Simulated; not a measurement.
# CuI: band edges against volume, part 3 of 4

How does the volume move the gap of CuI? The cell was relaxed beforehand at this level; its volume lies 11.8 % under that of the starting entry.

DFT LDA, scalar-relativistic, plane waves, PAW.

So far, gap on the ground-state mesh (eV): step 2 (tight relaxation) 1.27; step 5 (curvature at the band edges, V/V0 1.06) 1.10; step 8 (curvature at the band edges, V/V0 1.03) 1.18; step 11 (effective masses, V/V0 0.97) 1.36.

**12. Another volume, V/V0 0.94**

The next volume of the series.

The cell differs from the one that the last finished run ended in (a 4.086 → 4.046 Å, b 4.086 → 4.046 Å, c 6.751 → 6.673 Å).

Contents of input.yaml:

```yaml
crystal:
  lattice:
    - [4.0462900192, 0.0, 0.0]
    - [-2.0231450096, 3.5041899477, 0.0]
    - [0.0, 0.0, 6.6729875604]
  atoms:
    - { symbol: Cu, position: [0.3333333333, 0.6666666667, 0.0064392869] }
    - { symbol: Cu, position: [0.6666666667, 0.3333333333, 0.5064392869] }
    - { symbol: I, position: [0.3333333333, 0.6666666667, 0.3785607131] }
    - { symbol: I, position: [0.6666666667, 0.3333333333, 0.8785607131] }
kpoints:
  mp_grid: { grid: [9, 9, 4] }
hamiltonian:
  xc: lda
scf:
  occupations: { method: gaussian, width: 0.02 }
output:
  forces: true
  stress: true
  eigenvalues: true
relax:
  adjacent_minimum: "off"
  f_tol: 0.001
  max_steps: 60
  cell: { stress_tol: 0.02, fix: [volume] }
```

Started as:

```console
dft run input.yaml --threads 4 --pin off --max-ram 8192MiB --backend cpu --events-out ev --progress --plain --runs-dir out
```

Numbers of over 12 decimals in the logs are rounded to 6 here.

Output:

```text
[...]
Crystal: 4 atoms, lattice volume = 94.616 Å³
Basis set: ecut = 420 eV, 1811 PW (Γ)
Bands: 44, of which v1, the nominal top of the filled ones, is band 36 counted from 1 (35 counted from 0)
Symmetry: 12 space group operations
[...]
k-points: 36 of 324 (time reversal used)
[...]
--- Relaxed structure (4 steps of the walk, 4 accepted, 1 SCFs on fresh bases) ---
[...]
cell:  # Å, volume = 94.6161 Å³
    - [4.040700, 0.0, 0]
    - [-2.020350, 3.499349, 0]
    - [0, 0, 6.691463]
  atoms:
    - { symbol: Cu, position: [0.333333, 0.666667, 0.00712023] }
    - { symbol: Cu, position: [0.666667, 0.333333, 0.507120] }
    - { symbol: I, position: [0.333333, 0.666667, 0.377880] }
    - { symbol: I, position: [0.666667, 0.333333, 0.877880] }
[key lines of the parts left out:]
SCF converged after 6 iterations
Free energy (F): -27823.519558 eV
Fermi energy:    11.116969 eV
P = ⅓ Tr σ = 4.0803 GPa (40.803 kbar)
```

Run time: 16 s. Hardware: 4 threads of Arm Neoverse V2, shared host; peak memory 0.46 GiB; 61 s of CPU time.

Step by step:

```csv
step,energy less that of the first step (eV),largest force component (eV/Å),pressure (GPa),volume (Å³)
1,0.0000,0.0113,4.10,94.62
2,-0.0002,0.0120,4.09,94.62
3,-0.0002,0.0050,4.08,94.62
4,-0.0002,0.0008,4.08,94.62
5*,-0.0003,0.0008,4.08,94.62
```

Relaxation steps marked * repeat the geometry before them on a plane-wave basis chosen anew for their cell, so energy and pressure can jump there.

Forces are held to the 12 operations that the run works with; a distortion that breaks them can't arise in this run.

```csv
"conventional cell, symmetrised",before,after,change
a (Å),4.046,4.041,-0.1 %
b (Å),4.046,4.041,-0.1 %
c (Å),6.673,6.691,+0.3 %
volume (Å³/atom),23.65,23.65,+0.0 %
```

**13. Bands over the whole zone, V/V0 0.94**

Contents of input.yaml:

```yaml
crystal:
  lattice:
    - [4.0407002021, 0.0, 0.0]
    - [-2.0203501011, 3.4993490241, 0.0]
    - [0.0, 0.0, 6.6914628634]
  atoms:
    - { symbol: Cu, position: [0.3333333333, 0.6666666667, 0.0071202311] }
    - { symbol: Cu, position: [0.6666666667, 0.3333333333, 0.5071202311] }
    - { symbol: I, position: [0.3333333333, 0.6666666667, 0.3778797689] }
    - { symbol: I, position: [0.6666666667, 0.3333333333, 0.8778797689] }
kpoints:
  mp_grid: { grid: [9, 9, 4] }
  band_path:
    path:
      - [[0.0, 0.0, 0.0], [0.5, 0.0, 0.0], [0.33333333, 0.33333333, 0.0], [0.0, 0.0, 0.0], [0.0, 0.0, 0.5], [0.5, 0.0, 0.5], [0.33333333, 0.33333333, 0.5], [0.0, 0.0, 0.5]]
      - [[0.5, 0.0, 0.5], [0.5, 0.0, 0.0]]
      - [[0.33333333, 0.33333333, 0.5], [0.33333333, 0.33333333, 0.0]]
    npoints: 8
hamiltonian:
  xc: lda
scf:
  occupations: { method: gaussian, width: 0.01 }
  n_extra_bands: 10
output:
  eigenvalues: true
  boltztrap: { nscf_kmesh: [12, 12, 6] }
checkpoint:
  read: start.run
  write: ck
  compress: false
  write_wavefunctions: false
  write_every: 100000
```

Output:

```text
[...]
Crystal: 4 atoms, lattice volume = 94.616 Å³
Basis set: ecut = 420 eV, 1835 PW (Γ)
Bands: 46, of which v1, the nominal top of the filled ones, is band 36 counted from 1 (35 counted from 0)
Symmetry: 12 space group operations
[...]
k-points: 36 of 324 (time reversal used)
[...]
--- Band table (eV; the first three rows and the last of 36) ---
  k-point 0: bands = [... 32 lower, 9.3770, 10.2580, 10.3846, 10.3846, 11.8492, 12.4890, 15.0751, 15.0751, ... 6 higher]
  k-point 1: bands = [... 32 lower, 9.5029, 9.5029, 10.2128, 10.2128, 12.5987, 12.7106, 14.9989, 15.1878, ... 6 higher]
  k-point 2: bands = [... 32 lower, 9.8357, 9.8357, 9.8357, 9.8357, 12.8856, 12.8856, 15.5539, 15.5539, ... 6 higher]
  k-point 35: bands = [... 32 lower, 8.1087, 8.1087, 8.8262, 8.8262, 13.6131, 13.6131, 15.1847, 15.1847, ... 6 higher]
[key lines of the parts left out:]
SCF converged after 3 iterations
Free energy (F): -27823.519558 eV
Fermi energy:    11.116898 eV
```

It took 12 s on 4 threads; peak memory 0.49 GiB; 45 s of CPU time.

**14. Effective masses, V/V0 0.94**

input.yaml, the sections that differ from step 13:

```yaml
kpoints:
  mp_grid: { grid: [9, 9, 4] }
output:
  eigenvalues: true
  eigenstates:
    kpoints:
      - [0.0, 0.0, 0.0]
      - [0.005144779, -0.00257239, 0.0]
      - [0.0, 0.00445551, 0.0]
      - [0.0, 0.0, 0.008519835]
      - [0.003637908, 0.001331567, 0.0]
      - [0.003637908, -0.004969475, 0.0]
      - [0.003637908, -0.001818954, 0.006024433]
      - [0.003637908, -0.001818954, -0.006024433]
      [... 151 more points cut here ...]
# crystal, hamiltonian, scf, checkpoint: as in step 13
```

Output:

```text
[...]
Crystal: 4 atoms, lattice volume = 94.616 Å³
Basis set: ecut = 420 eV, 1835 PW (Γ)
Bands: 46, of which v1, the nominal top of the filled ones, is band 36 counted from 1 (35 counted from 0)
Symmetry: 12 space group operations
[...]
k-points: 36 of 324 (time reversal used)
[...]
--- Band table (eV; the first three rows and the last of 36) ---
  k-point 0: bands = [... 32 lower, 9.3770, 10.2580, 10.3846, 10.3846, 11.8492, 12.4890, 15.0751, 15.0751, ... 6 higher]
  k-point 1: bands = [... 32 lower, 9.5029, 9.5029, 10.2128, 10.2128, 12.5987, 12.7106, 14.9989, 15.1878, ... 6 higher]
  k-point 2: bands = [... 32 lower, 9.8357, 9.8357, 9.8357, 9.8357, 12.8856, 12.8856, 15.5539, 15.5539, ... 6 higher]
  k-point 35: bands = [... 32 lower, 8.1087, 8.1087, 8.8262, 8.8262, 13.6131, 13.6131, 15.1847, 15.1847, ... 6 higher]
[key lines of the parts left out:]
SCF converged after 3 iterations
Free energy (F): -27823.519558 eV
Fermi energy:    11.116898 eV
```

It took 15 s on 4 threads; peak memory 0.6 GiB; 59 s of CPU time.

At V/V0 = 0.94 the gap is 1.46 eV, from Γ to Γ, against 1.36 eV (Γ to Γ) at 0.97.

**15. Another volume, V/V0 0.9**

The next volume of the series.

The cell differs from the one that the last finished run ended in (a 4.041 → 3.988 Å, b 4.041 → 3.988 Å, c 6.691 → 6.577 Å).

Contents of input.yaml:

```yaml
crystal:
  lattice:
    - [3.9880619231, 0.0, 0.0]
    - [-1.9940309616, 3.4537629372, 0.0]
    - [0.0, 0.0, 6.5769599996]
  atoms:
    - { symbol: Cu, position: [0.3333333333, 0.6666666667, 0.0064392869] }
    - { symbol: Cu, position: [0.6666666667, 0.3333333333, 0.5064392869] }
    - { symbol: I, position: [0.3333333333, 0.6666666667, 0.3785607131] }
    - { symbol: I, position: [0.6666666667, 0.3333333333, 0.8785607131] }
kpoints:
  mp_grid: { grid: [9, 9, 4] }
hamiltonian:
  xc: lda
scf:
  occupations: { method: gaussian, width: 0.02 }
output:
  forces: true
  stress: true
  eigenvalues: true
  write_density: true
  write_potential: true
  elf: true
  volumetric_format: npy
relax:
  adjacent_minimum: "off"
  f_tol: 0.001
  max_steps: 60
  cell: { stress_tol: 0.02, fix: [volume] }
```

Output:

```text
[...]
Crystal: 4 atoms, lattice volume = 90.590 Å³
Basis set: ecut = 420 eV, 1761 PW (Γ)
Bands: 44, of which v1, the nominal top of the filled ones, is band 36 counted from 1 (35 counted from 0)
Symmetry: 12 space group operations
[...]
k-points: 36 of 324 (time reversal used)
[...]
cell:  # Å, volume = 90.5899 Å³
    - [3.976908, 2.878678238957782e-11, 1.2215537052661112e-18]
    - [-1.988454, 3.444103, -7.003998788549002e-19]
    - [2.014539897299207e-18, -1.7066807107661686e-19, 6.613905]
  atoms:
    - { symbol: Cu, position: [0.333333, 0.666667, 0.00777337] }
    - { symbol: Cu, position: [0.666667, 0.333333, 0.507773] }
    - { symbol: I, position: [0.333333, 0.666667, 0.377227] }
    - { symbol: I, position: [0.666667, 0.333333, 0.877227] }
[key lines of the parts left out:]
SCF converged after 6 iterations
Free energy (F): -27823.372712 eV
Fermi energy:    11.967056 eV
P = ⅓ Tr σ = 7.7550 GPa (77.550 kbar)
```

Elapsed: 21 s, on 4 threads; peak memory 0.45 GiB; 79 s of CPU time.

**16. Band mesh and path, V/V0 0.9**

Contents of input.yaml:

```yaml
crystal:
  lattice:
    - [3.9769076194, 0.0, 0.0]
    - [-1.9884538097, 3.4441030269, 0.0]
    - [0.0, 0.0, 6.613905434]
  atoms:
    - { symbol: Cu, position: [0.3333333333, 0.6666666667, 0.0077733694] }
    - { symbol: Cu, position: [0.6666666667, 0.3333333333, 0.5077733694] }
    - { symbol: I, position: [0.3333333333, 0.6666666667, 0.3772266306] }
    - { symbol: I, position: [0.6666666667, 0.3333333333, 0.8772266306] }
kpoints:
  mp_grid: { grid: [9, 9, 4] }
  band_path:
    path:
      - [[0.0, 0.0, 0.0], [0.5, 0.0, 0.0], [0.33333333, 0.33333333, 0.0], [0.0, 0.0, 0.0], [0.0, 0.0, 0.5], [0.5, 0.0, 0.5], [0.33333333, 0.33333333, 0.5], [0.0, 0.0, 0.5]]
      - [[0.5, 0.0, 0.5], [0.5, 0.0, 0.0]]
      - [[0.33333333, 0.33333333, 0.5], [0.33333333, 0.33333333, 0.0]]
    npoints: 8
hamiltonian:
  xc: lda
scf:
  occupations: { method: gaussian, width: 0.01 }
  n_extra_bands: 10
output:
  eigenvalues: true
  boltztrap: { nscf_kmesh: [12, 12, 6] }
checkpoint:
  read: start.run
  write: ck
  compress: false
  write_wavefunctions: false
  write_every: 100000
```

Output:

```text
[...]
Crystal: 4 atoms, lattice volume = 90.590 Å³
Basis set: ecut = 420 eV, 1763 PW (Γ)
Bands: 46, of which v1, the nominal top of the filled ones, is band 36 counted from 1 (35 counted from 0)
Symmetry: 12 space group operations
[...]
k-points: 36 of 324 (time reversal used)
[...]
--- Band table (eV; the first three rows and the last of 36) ---
  k-point 0: bands = [... 32 lower, 10.0645, 11.0135, 11.1632, 11.1632, 12.7707, 13.3403, 15.8091, 15.8091, ... 6 higher]
  k-point 1: bands = [... 32 lower, 10.2013, 10.2013, 10.9746, 10.9746, 13.4489, 13.6463, 15.7321, 15.9279, ... 6 higher]
  k-point 2: bands = [... 32 lower, 10.5629, 10.5629, 10.5629, 10.5629, 13.7469, 13.7469, 16.3086, 16.3086, ... 6 higher]
  k-point 35: bands = [... 32 lower, 8.6670, 8.6670, 9.4506, 9.4506, 14.3761, 14.3761, 15.8797, 15.8797, ... 6 higher]
[key lines of the parts left out:]
SCF converged after 3 iterations
Free energy (F): -27823.372712 eV
Fermi energy:    11.966992 eV
```

Run time: 12 s. Hardware: 4 threads; peak memory 0.48 GiB; 45 s of CPU time.

**17. Effective masses, V/V0 0.9**

input.yaml, the sections that differ from step 16:

```yaml
kpoints:
  mp_grid: { grid: [9, 9, 4] }
output:
  eigenvalues: true
  eigenstates:
    kpoints:
      - [0.0, 0.0, 0.0]
      - [0.005063556, -0.002531778, 0.0]
      - [0.0, 0.004385168, 0.0]
      - [0.0, 0.0, 0.008421086]
      - [0.003580475, 0.001310545, 0.0]
      - [0.003580475, -0.00489102, 0.0]
      - [0.003580475, -0.001790237, 0.005954607]
      - [0.003580475, -0.001790237, -0.005954607]
      [... 204 more points cut here ...]
# crystal, hamiltonian, scf, checkpoint: as in step 16
```

Output:

```text
[...]
Crystal: 4 atoms, lattice volume = 90.590 Å³
Basis set: ecut = 420 eV, 1763 PW (Γ)
Bands: 46, of which v1, the nominal top of the filled ones, is band 36 counted from 1 (35 counted from 0)
Symmetry: 12 space group operations
[...]
k-points: 36 of 324 (time reversal used)
[...]
--- Band table (eV; the first three rows and the last of 36) ---
  k-point 0: bands = [... 32 lower, 10.0645, 11.0135, 11.1632, 11.1632, 12.7707, 13.3403, 15.8091, 15.8091, ... 6 higher]
  k-point 1: bands = [... 32 lower, 10.2013, 10.2013, 10.9746, 10.9746, 13.4489, 13.6463, 15.7321, 15.9279, ... 6 higher]
  k-point 2: bands = [... 32 lower, 10.5629, 10.5629, 10.5629, 10.5629, 13.7469, 13.7469, 16.3086, 16.3086, ... 6 higher]
  k-point 35: bands = [... 32 lower, 8.6670, 8.6670, 9.4506, 9.4506, 14.3761, 14.3761, 15.8797, 15.8797, ... 6 higher]
[key lines of the parts left out:]
SCF converged after 3 iterations
Free energy (F): -27823.372712 eV
Fermi energy:    11.966992 eV
```

Elapsed: 18 s, on 4 threads; peak memory 0.67 GiB; 72 s of CPU time.

At V/V0 = 0.9 the gap is 1.61 eV, from Γ to Γ, against 1.46 eV (Γ to Γ) at 0.94.

**18. Another volume, V/V0 0.85**

The next volume of the series.

The cell differs from the one that the last finished run ended in (a 3.977 → 3.913 Å, b 3.977 → 3.913 Å, c 6.614 → 6.453 Å).

Contents of input.yaml:

```yaml
crystal:
  lattice:
    - [3.9127974351, 0.0, 0.0]
    - [-1.9563987176, 3.3885819786, 0.0]
    - [0.0, 0.0, 6.4528366693]
  atoms:
    - { symbol: Cu, position: [0.3333333333, 0.6666666667, 0.0064392869] }
    - { symbol: Cu, position: [0.6666666667, 0.3333333333, 0.5064392869] }
    - { symbol: I, position: [0.3333333333, 0.6666666667, 0.3785607131] }
    - { symbol: I, position: [0.6666666667, 0.3333333333, 0.8785607131] }
kpoints:
  mp_grid: { grid: [9, 9, 4] }
hamiltonian:
  xc: lda
scf:
  occupations: { method: gaussian, width: 0.02 }
output:
  forces: true
  stress: true
  eigenvalues: true
relax:
  adjacent_minimum: "off"
  f_tol: 0.001
  max_steps: 60
  cell: { stress_tol: 0.02, fix: [volume] }
```

Output:

```text
[...]
Crystal: 4 atoms, lattice volume = 85.557 Å³
Basis set: ecut = 420 eV, 1689 PW (Γ)
Bands: 44, of which v1, the nominal top of the filled ones, is band 36 counted from 1 (35 counted from 0)
Symmetry: 12 space group operations
[...]
k-points: 36 of 324 (time reversal used)
[...]
--- Relaxed structure (5 steps of the walk, 5 accepted, 1 SCFs on fresh bases) ---
[...]
cell:  # Å, volume = 85.5571 Å³
    - [3.891547, 2.8710741157422618e-11, 0]
    - [-1.945773, 3.370178, 0]
    - [0, 0, 6.523504]
  atoms:
    - { symbol: Cu, position: [0.333333, 0.666667, 0.0089755] }
    - { symbol: Cu, position: [0.666667, 0.333333, 0.508976] }
    - { symbol: I, position: [0.333333, 0.666667, 0.376024] }
    - { symbol: I, position: [0.666667, 0.333333, 0.876024] }
[key lines of the parts left out:]
SCF converged after 7 iterations
Free energy (F): -27823.038889 eV
Fermi energy:    13.144766 eV
P = ⅓ Tr σ = 13.8046 GPa (138.046 kbar)
```

It took 19 s on 4 threads; peak memory 0.44 GiB.

The relaxation ends with a largest force component of 2.9e-5 eV/Å.

(Part 3 of 4 ends here.)

[Launcher and loader lines and one remark on files are left out of these logs.]

[Logs are printed without paths, hosts, clocks, repeated set-up lines and the standing remarks that a program may print on its own settings, such as how far it seeks lower states.]

[Hosts, paths, dates, database ids (printed as entryN), source tags and the programs' standing remarks are cut or masked in the printed files.]
